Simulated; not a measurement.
# Angle-resolved view of monolayer NbSeS, part 3 of 3

How far below the vacuum do the levels of monolayer NbSeS lie, and where along the normal do they sit?

DFT, LDA, plane-wave PAW, default files, scalar-relativistic.

So far. Step 2 (The crystal that the slab is cut from): At the Fermi level the DOS is 6.22 states/eV a cell, and on the broadened curves Nb 4d holds 71 % of the total there.

## 4. Layer-resolved bands, DOS and potential (continued)

Shapes are the site's partial DOS without matrix elements, which overweights lines from ligand s bands. Emission peaks, by row:

```
                        line  energy (eV)  height (%)
                    S K-beta        -4.45        67.4
                    S K-beta         -3.4       89.11
                    S K-beta         -2.7         100
                    S K-beta        -1.15       61.97
         S K-beta, E along x        -4.45       72.31
         S K-beta, E along x         -2.7         122
         S K-beta, E along y        -4.45       72.31
         S K-beta, E along y         -2.7         122
         S K-beta, E along z        -3.45       108.7
         S K-beta, E along z         -1.1       101.5
                      S L2,3        -12.1         100
                      S L2,3         -3.5       11.07
                  Nb L-beta2          -12       19.86
                  Nb L-beta2         -2.8         100
           Se K-beta valence         -1.5         100
Se K-beta valence, E along x        -2.05       97.24
Se K-beta valence, E along y        -2.05       97.24
Se K-beta valence, E along z        -1.15         118
                    Se L3-N1       -12.15         100
                    Se L3-N1        -3.55        8.71
```

The spectra weight each projected shell by its atomic cross section (Dirac–Hartree–Slater) and angular factor, for linear light with the analyser at 10° from the polarisation. Broadening, on top of any smearing of the DOS itself: a Gaussian of 0.45 eV and a Lorentzian of 0.1 eV plus 0.05 times the binding energy (full widths), Fermi edge at 77 K. Each atom is damped by exp[−depth/(λ cos θ)], θ = 45° from the normal, λ from the universal curve. Curves are cut 10 eV under the photon energy, above any shell that the free atom's threshold puts out of reach, or at the lower edge of the window: 15.4 eV at 40.8 eV, 15.4 eV at 1486.7 eV and 15.4 eV at 5950 eV. A star in tables and legends marks shells that hold the states left over by the projection (1.0 % of the filled ones), a stand-in for orbitals that the files don't project on. Dipole terms alone, which is rough above 3 keV; no background, satellites or final-state effects.

Share of each shell in the spectrum's area (%), by photon energy:

```
shell  40.8 eV  1486.7 eV  5950 eV
 S 3s     12.9       21.1     23.9
 S 3p      7.9        9.8      2.3
Nb 5s      0.3        1.3      2.9
Nb 4d     70.6       22.4      5.5
Se 4s      1.8       19.6     43.7
Se 4p      6.4       25.8     21.4
```

Cross sections used, in Mb an electron:

```
shell  40.8 eV  1486.7 eV  5950 eV
 S 3s     0.21     9.8e-4   3.4e-5
 S 3p     0.14     2.5e-4   2.5e-6
Nb 5s    0.027     2.0e-4   1.3e-5
Nb 4d      1.1     6.5e-4   5.9e-6
Se 4s    0.075     0.0011   6.6e-5
Se 4p     0.14     6.9e-4   1.9e-5
```

Regions along c: top from 10.3 to 14.7 Å, middle from 8.4 to 9.9 Å, bottom from 3.5 to 7.9 Å.

States with weight above 0.08 nearest the zero at K of the zone, within the window kept, -5.1 to 3.1 eV (levels that the program groups as degenerate share a row):

```
E (eV)  weight, total  weight, top  weight, middle  weight, bottom  spin
 -3.24           1.00         0.30            0.40            0.21  down
 -3.24           1.00         0.30            0.40            0.21    up
 -2.40           1.00         0.36            0.07            0.41  down
 -2.40           1.00         0.36            0.07            0.41    up
 -1.43           1.00         0.26            0.28            0.29  down
 -1.43           1.00         0.26            0.28            0.29    up
  0.44           1.00         0.07            0.74            0.10  down
  0.44           1.00         0.07            0.74            0.10    up
  1.75           1.00         0.07            0.70            0.03  down
  1.75           1.00         0.07            0.70            0.03    up
```

States with weight above 0.08 nearest the zero at Γ of the zone, within the window kept, -5.1 to 3.1 eV (levels that the program groups as degenerate share a row):

```
E (eV)  weight, total  weight, top  weight, middle  weight, bottom  spin
 -2.59           2.00         0.62            0.95            0.06  down
 -2.59           2.00         0.62            0.95            0.06    up
 -1.22           1.00         0.22            0.16            0.40  down
 -1.22           1.00         0.22            0.16            0.40    up
 -1.04           2.00         0.23            0.80            0.53  down
 -1.04           2.00         0.23            0.80            0.53    up
  1.05           1.00         0.29            0.38            0.11  down
  1.05           1.00         0.29            0.38            0.11    up
  2.94           2.00         0.39            0.73            0.52  down
  2.94           2.00         0.39            0.73            0.52    up
```

States with weight above 0.08 nearest the zero at M of the zone, within the window kept, -5.1 to 3.1 eV (levels that the program groups as degenerate share a row):

```
E (eV)  weight, total  weight, top  weight, middle  weight, bottom  spin
 -2.85           1.00         0.38            0.28            0.10  down
 -2.85           1.00         0.38            0.28            0.10    up
 -1.19           1.00         0.24            0.23            0.36  down
 -1.19           1.00         0.24            0.23            0.36    up
 -0.94           1.00         0.19            0.19            0.42  down
 -0.94           1.00         0.19            0.19            0.42    up
 -0.10           1.00         0.22            0.52            0.09  down
 -0.10           1.00         0.22            0.52            0.09    up
  2.60           1.00         0.04            0.86            0.04  down
  2.60           1.00         0.04            0.86            0.04    up
```

The largest force component on a free atom is 0.098 eV/Å. The relaxation held a dispersion term that this run leaves out, so the two needn't agree; the term doesn't enter the levels. The starting moments died away, so the state found is non-magnetic. At the Fermi level the DOS is 3.12 states/eV a cell, and on the broadened curves Nb 4d holds 72 % of the total there.

## 5. What came out

```json
{"work function": "6.10 eV (other face 6.01 eV)"}
```

What this shows: The Fermi level of monolayer NbSeS lies 6.10 eV (other face 6.01 eV) below the vacuum. At 1486.7 eV the valence spectrum has its highest listed peaks within 13 eV at 1.2 eV (Se 4p), 2.6 eV (mixed, Nb 4d leading), 3.5 eV (mixed, Se 4p leading), 4.5 eV (mixed, Nb 4d leading) and 12.1 eV (mixed, S 3s leading). The shell named is the one with most of the intensity, cross sections included, not always the one with most states there. In the main run, from 1486.7 eV towards hard X-rays the Se 4s share grows by 24 points, as its cross section falls more slowly with photon energy than those of the shells it gains on. The structure comes from a computed Materials Project entry, not from a measurement. The in-plane lattice is the parent's, not this functional's own. Small or evenly spaced maxima in the DOS and spectra can be ripples of the k-mesh.

What the underlying runs cost (NbSeS, cutoff 420 eV), all on 2 threads of Intel Xeon 6975P-C (Granite Rapids), shared host:

| run | level | atoms | k-mesh | dense mesh | wall time |
| --- | --- | --- | --- | --- | --- |
| SCF, fields at the nuclei and DOS | LDA | 6 | 12×12×4 | 18×18×6 | 20 s |
| relaxation of atoms | LDA+D3(BJ), spin-polarised | 3 | 12×12×1 | – | 20 s |
| SCF, states at listed k-points, fields at the nuclei and DOS | LDA, spin-polarised | 3 | 12×12×1 | – | 16 s |

[Logs are printed without paths, hosts, clocks, repeated set-up lines and the standing remarks that a program may print on its own settings, such as how far it seeks lower states.]

[Hosts, paths, dates, database ids (printed as entryN), source tags and the programs' standing remarks are cut or masked in the printed files.]

[Maps of the electrostatic potential energy from the program leave out the sawtooth potential of an applied field or a dipole correction, so their vacuum need not be flat; work functions include it.]
